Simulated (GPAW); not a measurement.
**B K ELNES/XANES of Sc vacancy in ScB2 from DFT**

What would an atomic-resolution core-loss or X-ray measurement see at and around this defect? System: Sc vacancy in ScB2.

Main program and level: GPAW 26.7.0; X-ray absorption from dipole matrix elements to empty bands, plane-wave PAW LDA.

## Step 1: The starting structure

The cell holds 23 atoms: 7 Sc and 16 B. Cell: a = 6.300 Å, b = 6.300 Å, c = 7.040 Å, α = 90.0°, β = 90.0°, γ = 60.0°. It derives from ScB2. Sc vacancy, neutral, in a 24-site supercell of ScB2.

Structure file:

```xyz
23
Lattice="3.1500 -5.4560 0.0000 -3.1500 -5.4560 0.0000 0.0000 0.0000 -7.0400" Properties=species:S:1:pos:R:3 pbc="T T T"
Sc    1.5750   -2.7280    0.0000
Sc    0.0000    0.0000   -3.5200
Sc   -1.5750   -2.7280    0.0000
Sc    1.5750   -2.7280   -3.5200
Sc    0.0000   -5.4560    0.0000
Sc   -1.5750   -2.7280   -3.5200
Sc    0.0000   -5.4560   -3.5200
B    -1.5750   -4.5466   -5.2800
B     0.0000   -7.2746   -5.2800
B    -1.5750   -4.5466   -1.7600
B     0.0000   -1.8187   -5.2800
B     0.0000   -7.2746   -1.7600
B     1.5750   -4.5466   -5.2800
B     0.0000   -1.8187   -1.7600
B     1.5750   -4.5466   -1.7600
B     0.0000   -9.0933   -5.2800
B    -1.5750   -6.3653   -5.2800
B     0.0000   -9.0933   -1.7600
B     1.5750   -6.3653   -5.2800
B    -1.5750   -6.3653   -1.7600
B     0.0000   -3.6373   -5.2800
B     1.5750   -6.3653   -1.7600
B     0.0000   -3.6373   -1.7600
```

## Step 2: Relaxation

Bond lengths around the absorber set the edge shape, so the atoms are relaxed before any spectrum.

The input, relax.py:

```python
import numpy as np
from ase import Atoms
from ase.parallel import parprint, paropen
from gpaw import GPAW, PW, FermiDirac, Mixer, MixerDif, setup_paths
from ase.optimize import BFGS

atoms = Atoms('Sc7B16',
    cell=[[3.15, -5.45596004, 0],
     [-3.15, -5.45596004, 0],
     [0, 0, -7.04]],
    scaled_positions=[[0.5, 0, 0],
     [0, 0, 0.5],
     [0, 0.5, 0],
     [0.5, 0, 0.5],
     [0.5, 0.5, 0],
     [0, 0.5, 0.5],
     [0.5, 0.5, 0.5],
     [0.1666667, 0.6666667, 0.75],
     [0.6666667, 0.6666667, 0.75],
     [0.1666667, 0.6666667, 0.25],
     [0.1666667, 0.1666667, 0.75],
     [0.6666667, 0.6666667, 0.25],
     [0.6666667, 0.1666667, 0.75],
     [0.1666667, 0.1666667, 0.25],
     [0.6666667, 0.1666667, 0.25],
     [0.8333333, 0.8333333, 0.75],
     [0.3333333, 0.8333333, 0.75],
     [0.8333333, 0.8333333, 0.25],
     [0.8333333, 0.3333333, 0.75],
     [0.3333333, 0.8333333, 0.25],
     [0.3333333, 0.3333333, 0.75],
     [0.8333333, 0.3333333, 0.25],
     [0.3333333, 0.3333333, 0.25]],
    magmoms=[0.0, 0.0, 0.0, 0.0, 0.0, 0.0, 0.0, 0.0, 0.0, 0.0, 0.0, 0.0, 0.0, 0.0, 0.0, 0.3, 0.3, 0.3, 0.0, 0.0, 0.0, 0.0, 0.0],
    pbc=True)
atoms.calc = GPAW(legacy_gpaw=True, mode=PW(400, force_complex_dtype=True), xc='LDA', setups={},
    kpts={'size': (3, 3, 3), 'gamma': True}, occupations=FermiDirac(0.08),
    charge=0, mixer=MixerDif(0.05, 8, 50), maxiter=150,
    convergence={'density': 0.0001, 'eigenstates': 1e-6}, txt='relax.txt')
steps = []
opt = BFGS(atoms, logfile='-')
opt.attach(lambda: steps.append([atoms.get_potential_energy(), float(np.linalg.norm(atoms.get_forces(), axis=1).max())]))
done = opt.run(fmax=0.06, steps=35)
out = dict(done=bool(done), steps=steps, frac=atoms.get_scaled_positions().tolist())
import json
with paropen('out.json', 'w') as f:
    json.dump(out, f)
```

The run is started by

```
OMP_NUM_THREADS=1 mpirun -n 4 gpaw python relax.py
```

Numbers of over 12 decimals in the logs are rounded to 6 here.

The log of the run:

```text
Input parameters:
  convergence: {density: 0.0001,
                eigenstates: 1e-06}
  kpts: {gamma: True,
         size: (3, 3, 3)}
  maxiter: 150
  mixer: {backend: pulay,
          beta: 0.05,
          method: difference,
          nmaxold: 8,
          weight: 50}
  mode: {ecut: 400.0,
         force_complex_dtype: True,
         name: pw}
  occupations: {fixmagmom: False,
                name: fermi-dirac,
[...]
21 B     0.00486    0.00280    0.00272
 22 B    -0.00002    0.00001   -0.05233
Step     Time          Energy          fmax
BFGS:    0 00:08:18     -171.264609        0.347629
BFGS:    1 00:09:34     -171.286516        0.281988
BFGS:    2 00:11:27     -171.339202        0.107550
BFGS:    3 00:12:37     -171.343223        0.082396
BFGS:    4 00:13:52     -171.345383        0.073263
BFGS:    5 00:15:37     -171.342910        0.088315
BFGS:    6 00:17:05     -171.349154        0.052327
[key lines of the parts left out:]
Converged after 14 iterations.
Dipole moment: (-0.000008, -0.000006, -0.000002) |e|*Ang
Free energy:   -171.349154
Fermi level: 7.42009
```

Run time: 13 min. Hardware: 4 MPI ranks of Arm Neoverse V1, shared host; peak memory 0.5 GiB; 51 min of CPU time.

In 6 steps the energy fell by 90 meV (energies extrapolated to zero smearing) and the largest force to 0.052 eV/Å. Atom 11 (B; the text counts from 1, the script from 0) is among those that moved most, by 0.04 Å.

## Step 3: The field without a hole

The ground state comes first: it tells whether the system has a gap, which decides how the excited electron is treated.

The input, scf.py:

```python
import numpy as np
from ase import Atoms
from ase.parallel import parprint, paropen
from gpaw import GPAW, PW, FermiDirac, Mixer, MixerDif, setup_paths
from gpaw.test import gen
setup_paths.insert(0, '.')
gen('B', name='nch1s', xcname='LDA', corehole=(1, 0, 0), write_xml=True)
from gpaw.mpi import world
world.barrier()

atoms = Atoms('Sc7B16',
    cell=[[3.15, -5.45596004, 0],
     [-3.15, -5.45596004, 0],
     [0, 0, -7.04]],
    scaled_positions=[[0.5000001, 1, 1],
     [0.0000001, 1, 0.5],
     [0.9999999, 0.5000001, 0],
     [0.5, 1, 0.5],
     [0.5, 0.5000001, 0],
     [0, 0.5000001, 0.5],
     [0.5, 0.5, 0.5],
     [0.16603, 0.66794, 0.744404],
     [0.6666666, 0.6666667, 0.7522996],
     [0.1660299, 0.6679402, 0.2555959],
     [0.1660299, 0.1660299, 0.7444039],
     [0.6666668, 0.6666666, 0.2477005],
     [0.6679402, 0.1660299, 0.7444042],
     [0.16603, 0.1660299, 0.255596],
     [0.6679402, 0.1660299, 0.2555959],
     [0.8339701, 0.83397, 0.7444041],
     [0.3320599, 0.8339701, 0.7444041],
     [0.8339701, 0.8339701, 0.2555959],
     [0.8339701, 0.3320599, 0.7444043],
     [0.3320599, 0.8339701, 0.2555959],
     [0.3333333, 0.3333334, 0.7522994],
     [0.83397, 0.33206, 0.2555959],
     [0.3333334, 0.3333333, 0.2477005]],
    magmoms=[0.0, 0.0, 0.0, 0.0, 0.0, 0.0, 0.0, 0.0, 0.0, 0.0, 0.0, 0.0, 0.0, 0.0, 0.0, 0.3, 0.3, 0.3, 0.0, 0.0, 0.0, 0.0, 0.0],
    pbc=True)
atoms.calc = calc = GPAW(legacy_gpaw=True, mode=PW(400, force_complex_dtype=True), xc='LDA', setups={15: 'nch1s'},
    kpts={'size': (3, 3, 3), 'gamma': True}, occupations=FermiDirac(0.05),
    charge=0, mixer=MixerDif(0.05, 8, 50), maxiter=150,
    convergence={'density': 0.0001, 'eigenstates': 1e-6}, txt='scf.txt')
energy = atoms.get_potential_energy() + calc.get_reference_energy()
ef = calc.get_fermi_level()
out = dict(energy=energy, fermi=ef, forces=atoms.get_forces().tolist(), magmoms=atoms.get_magnetic_moments().tolist())
parprint(f'all-electron energy {energy:.4f} eV, Fermi level {ef:.4f} eV')
ev = np.array([[calc.get_eigenvalues(k, s) for k in range(len(calc.get_ibz_k_points()))] for s in range(calc.get_number_of_spins())])
out['homo'], out['lumo'], out['counts'] = ev[ev < ef].max(), ev[ev > ef].min(), sorted(set((ev < ef).sum((0, 2)).tolist()))
out['filled'] = (ev[:, 0] < ef).sum(1).tolist()
import json
with paropen('out.json', 'w') as f:
    json.dump(out, f)
```

The run is started by

```
OMP_NUM_THREADS=1 mpirun -n 4 gpaw python scf.py
```

The log of the run:

```text
Input parameters:
  convergence: {density: 0.0001,
                eigenstates: 1e-06}
  kpts: {gamma: True,
         size: (3, 3, 3)}
  maxiter: 150
  mixer: {backend: pulay,
          beta: 0.05,
          method: difference,
          nmaxold: 8,
          weight: 50}
  mode: {ecut: 400.0,
         force_complex_dtype: True,
         name: pw}
  occupations: {fixmagmom: False,
                name: fermi-dirac,
                width: 0.05}
  setups: {15: nch1s}

Initialize ...

[... PAW data sets ...]

Reference energy: -155793.226034  # eV

Spin-polarized calculation.
Initial magnetic moment: 0.900000

[... convergence settings ...]
Symmetries present (total): 1
  [... symmetry matrices ...]

27 k-points: 3 x 3 x 3 Monkhorst-Pack grid
14 k-points in the irreducible part of the Brillouin zone
       k-points in crystal coordinates                weights
   0:     0.00000000    0.00000000    0.00000000          1/27
   1:     0.00000000    0.00000000    0.33333333          2/27
   2:     0.00000000    0.33333333   -0.33333333          2/27
   3:     0.00000000    0.33333333    0.00000000          2/27
   4:     0.00000000    0.33333333    0.33333333          2/27
   5:     0.33333333   -0.33333333   -0.33333333          2/27
   6:     0.33333333   -0.33333333    0.00000000          2/27
   7:     0.33333333   -0.33333333    0.33333333          2/27
   8:     0.33333333    0.00000000   -0.33333333          2/27
   9:     0.33333333    0.00000000    0.00000000          2/27
          ...
  13:     0.33333333    0.33333333    0.33333333          2/27

Wave functions: Plane wave expansion
  Cutoff energy: 400.000 eV
  Number of coefficients (min, max): 4373, 4445
  Pulay-stress correction: 0.000000 eV/Ang^3 (de/decut=0.000000)
  Using FFTW library
  Wavefunction extrapolation:
    Improved wavefunction reuse through dual PAW basis

Occupation numbers: Fermi-Dirac:
  width: 0.0500  # eV

Eigensolver
   Davidson(niter=2)

Densities:
  Coarse grid: 30*30*35 grid
  Fine grid: 60*60*70 grid
  Total Charge: 0.000000

Density mixing:
  Method: difference
  Backend: pulay
  Linear mixing parameter: 0.05
  old densities: 8
  Width of damping distribution: 1.1
  Damping of long wavelength oscillations: 50

[... Hamiltonian set-up ...]
Number of atoms: 23
Number of atomic orbitals: 155
Number of bands in calculation: 80
Number of valence electrons: 125
Bands to converge: occupied

... initialized

Initializing position-dependent things.

Density initialized from atomic densities
Creating initial wave functions:
  80 bands from LCAO basis set

                 ScB
                  B
              B    ScB
             B SB   B
                   B
         Sc    B Sc
           Sc B   B  B
             B      B
                B
               B

           Sc

Atomic positions and initial magnetic moments

Positions:
   0 Sc    -1.575000   -8.183941   -7.040000    ( 0.0000,  0.0000,  0.0000)
   1 Sc    -3.150000   -5.455961   -3.520000    ( 0.0000,  0.0000,  0.0000)
   2 Sc     1.574999   -8.183940    0.000000    ( 0.0000,  0.0000,  0.0000)
   3 Sc    -1.575000   -8.183940   -3.520000    ( 0.0000,  0.0000,  0.0000)
   4 Sc    -0.000000   -5.455961    0.000000    ( 0.0000,  0.0000,  0.0000)
   5 Sc    -1.575000   -2.727981   -3.520000    ( 0.0000,  0.0000,  0.0000)
   6 Sc     0.000000   -5.455960   -3.520000    ( 0.0000,  0.0000,  0.0000)
[...]
20 B     -0.000000   -3.637307   -5.296188    ( 0.0000,  0.0000,  0.0000)
  21 B      1.581017   -6.361813   -1.799395    ( 0.0000,  0.0000,  0.0000)
  22 B      0.000000   -3.637307   -1.743812    ( 0.0000,  0.0000,  0.0000)

Unit cell:
           periodic     x           y           z      points  spacing
  1. axis:    yes    3.150000   -5.455960    0.000000    30     0.1819
  2. axis:    yes   -3.150000   -5.455960    0.000000    30     0.1819
[...]
iter:  16  -171.330955   -2.48  -2.66    -0.0000
iter:  17  -171.293447c  -2.00  -2.46    -0.0000
iter:  18  -171.275545c  -2.59  -2.53    -0.0000
iter:  19  -171.277297c  -3.00  -3.07    -0.0000
iter:  20  -171.276365c  -3.37  -3.00    -0.0000
iter:  21  -171.276490c  -3.96  -3.41    -0.0000
iter:  22  -171.276512c  -3.87  -3.45    -0.0000
iter:  23  -171.276422c  -4.46  -3.37    -0.0000
iter:  24  -171.276421c  -4.56  -3.65    -0.0000
iter:  25  -171.276327c  -5.06  -3.85    -0.0000
iter:  26  -171.276298c  -5.28  -4.01c   -0.0000
iter:  27  -171.276378c  -5.17  -3.97    -0.0000
iter:  28  -171.276339c  -6.09c -4.15c   -0.0000

Converged after 28 iterations.

Dipole moment: (0.000005, 0.000008, 0.000003) |e|*Ang

Total magnetic moment: (0.000000, 0.000000, -0.000006)
Local magnetic moments:
   0 Sc ( 0.000000,  0.000000, -0.000005)
   1 Sc ( 0.000000,  0.000000, -0.000006)
   2 Sc ( 0.000000,  0.000000, -0.000004)
   3 Sc ( 0.000000,  0.000000, -0.000003)
   4 Sc ( 0.000000,  0.000000, -0.000004)
   5 Sc ( 0.000000,  0.000000, -0.000003)
   6 Sc ( 0.000000,  0.000000, -0.000004)
   7 B  ( 0.000000,  0.000000, -0.000001)
   8 B  ( 0.000000,  0.000000,  0.000000)
   9 B  ( 0.000000,  0.000000, -0.000000)
  10 B  ( 0.000000,  0.000000, -0.000001)
  11 B  ( 0.000000,  0.000000, -0.000000)
  12 B  ( 0.000000,  0.000000, -0.000001)
  13 B  ( 0.000000,  0.000000, -0.000000)
[...]
20 B  ( 0.000000,  0.000000,  0.000002)
  21 B  ( 0.000000,  0.000000,  0.000001)
  22 B  ( 0.000000,  0.000000,  0.000001)

Energy contributions relative to reference atoms: (reference = -155793.226034)

Kinetic:        +81.513229
Potential:      -72.153777
External:        +0.000000
XC:            -181.783368
Entropy (-ST):   -0.059637
Local:           +1.177396
SIC:             +0.000000
--------------------------
Free energy:   -171.306157
Extrapolated:  -171.276339

Spin contamination: 0.000043 electrons
Showing only first 2 kpts
                      Up                     Down
 Kpt  Band  Eigenvalues  Occupancy  Eigenvalues  Occupancy
  0    60      6.81822    0.99999      6.81822    0.99999
  0    61      7.09372    0.99802      7.09372    0.99802
  0    62      7.77364    0.00063      7.77364    0.00063
  0    63      7.77364    0.00063      7.77364    0.00063

  1    60      6.93764    0.99991      6.93764    0.99991
  1    61      7.21488    0.97813      7.21488    0.97813
  1    62      7.39273    0.56062      7.39273    0.56061
  1    63      7.39273    0.56059      7.39273    0.56059

Fermi level: 7.40491

No gap
No difference between direct/indirect transitions

Forces in eV/Ang:
  0 Sc    0.00000   -0.00001    0.00001
  1 Sc   -0.00002    0.00005   -0.00000
  2 Sc   -0.00003   -0.00002    0.00002
  3 Sc    0.00000   -0.00002   -0.00001
  4 Sc   -0.00002   -0.00001    0.00001
  5 Sc   -0.00001    0.00002   -0.00003
  6 Sc    0.00003    0.00000    0.00001
[...]
20 B    -0.00007    0.00004    0.03440
 21 B     0.00782    0.00460   -0.00461
 22 B     0.00009   -0.00006   -0.03428
Scalar-relativistic atomic LDA calculation for B (Boron, Z=5)
Core hole in 1s state (1s occupation: 2.0)
300 radial gridpoints.
|------------------------------------------------|
|------------------------------------------------|
[... the atom generator's iteration count ...]

Energy contributions:
-------------------------
Kinetic:      +24.180604
XC:            -3.523894
Potential:    -45.007336
-------------------------
Total:        -24.350626

state      eigenvalue         ekin         rmax
-----------------------------------------------
1s^2.0 :    -6.565858    10.670813        0.212
2s^2.0 :    -0.344821     1.048488        1.518
2p^1.0 :    -0.136481     0.742001        1.561
-----------------------------------------------
(units: Bohr and Hartree)

Generating PAW setup
Kinetic energy of the core from tauc = 21.348427
Cutoffs:
rc(s)=1.200
rc(p)=1.200
rc(d)=1.200
rc(vbar)=1.080
rc(comp)=1.200
rc(nct)=1.200

Kinetic energy of the core states: 21.341627
Charge: 0.0
Core electrons: 2.0
Valence electrons: 3.0
Pseudo-core charge: 0.117059
Shape function alpha=6.944
Pseudo-electron charge 3.110279
state    eigenvalue         norm
--------------------------------
2s(2) :    -0.344821     1.005361
*s    :     0.655179
2p(1) :    -0.136481     0.982498
*p    :     0.863519
*d    :     0.000000
--------------------------------

Diagonalizing with gridspacing h=0.050

state   all-electron     PAW
-------------------------------
2s:      -0.344821    -0.345234
2p:      -0.136481    -0.136840
*d:                    0.041809
*f:                    0.072211
-------------------------------
all-electron energy -155964.5024 eV, Fermi level 7.4049 eV
```

The job ended after 3.2 min (4 MPI ranks; peak memory 0.46 GiB).

The mesh shows no gap, so the system is treated as a metal and the core electron is put at the Fermi level (neutral cell).

## Step 4: Cell without a hole, the energy reference

The photon energy needs a difference of total energies, so the cell and mesh of the coming hole run are first run without a hole.

Changes to scf.py since step 3:

```diff
@@ -14,6 +14,6 @@
      [0, 0, -7.04]],
-    scaled_positions=[[0.5000001, 1, 1],
-     [0.0000001, 1, 0.5],
+    scaled_positions=[[0.5000001, 0, 0],
+     [0.0000001, 0, 0.5],
      [0.9999999, 0.5000001, 0],
-     [0.5, 1, 0.5],
+     [0.5, 0, 0.5],
      [0.5, 0.5000001, 0],
@@ -40,3 +40,3 @@
 atoms.calc = calc = GPAW(legacy_gpaw=True, mode=PW(400, force_complex_dtype=True), xc='LDA', setups={15: 'nch1s'},
-    kpts={'size': (3, 3, 3), 'gamma': True}, occupations=FermiDirac(0.05),
+    kpts={'size': (3, 3, 2), 'gamma': True}, occupations=FermiDirac(0.1),
     charge=0, mixer=MixerDif(0.05, 8, 50), maxiter=150,
```

The log of the run:

```text
Input parameters:
  convergence: {density: 0.0001,
                eigenstates: 1e-06}
  kpts: {gamma: True,
         size: (3, 3, 2)}
  maxiter: 150
  mixer: {backend: pulay,
          beta: 0.05,
          method: difference,
          nmaxold: 8,
          weight: 50}
  mode: {ecut: 400.0,
         force_complex_dtype: True,
         name: pw}
  occupations: {fixmagmom: False,
                name: fermi-dirac,
[...]
2s(2) :    -0.344821     1.005361
*s    :     0.655179
2p(1) :    -0.136481     0.982498
*p    :     0.863519
*d    :     0.000000
--------------------------------

Diagonalizing with gridspacing h=0.050

state   all-electron     PAW
-------------------------------
2s:      -0.344821    -0.345234
2p:      -0.136481    -0.136840
*d:                    0.041809
*f:                    0.072211
-------------------------------
all-electron energy -155964.4123 eV, Fermi level 7.4084 eV
[key lines of the parts left out:]
Converged after 37 iterations.
Dipole moment: (-0.000000, -0.000002, 0.000005) |e|*Ang
Free energy:   -171.294238
Fermi level: 7.40843
```

Elapsed: 2.9 min, on 4 MPI ranks; peak memory 0.35 GiB.

Reference energy: -155964.412 eV with the cores included.

[end of part 1 of 2]

[Banner, clock and machine lines of the logs are left out without a mark of their own.]

[Logs are printed without paths, hosts, clocks, repeated set-up lines and the standing remarks that a program may print on its own settings, such as how far it seeks lower states.]

[Hosts, paths, dates, database ids (printed as entryN), source tags and the programs' standing remarks are cut or masked in the printed files.]

[Lists of maxima count a maximum above −3 eV only where it reaches 4 % of the highest in the window and stands out from its surroundings by 2 % of it (1.5 % where it reaches 55 %); shoulders and weaker maxima are passed over, and of the rest the first, up to two pre-edge ones and the few strongest are named.]
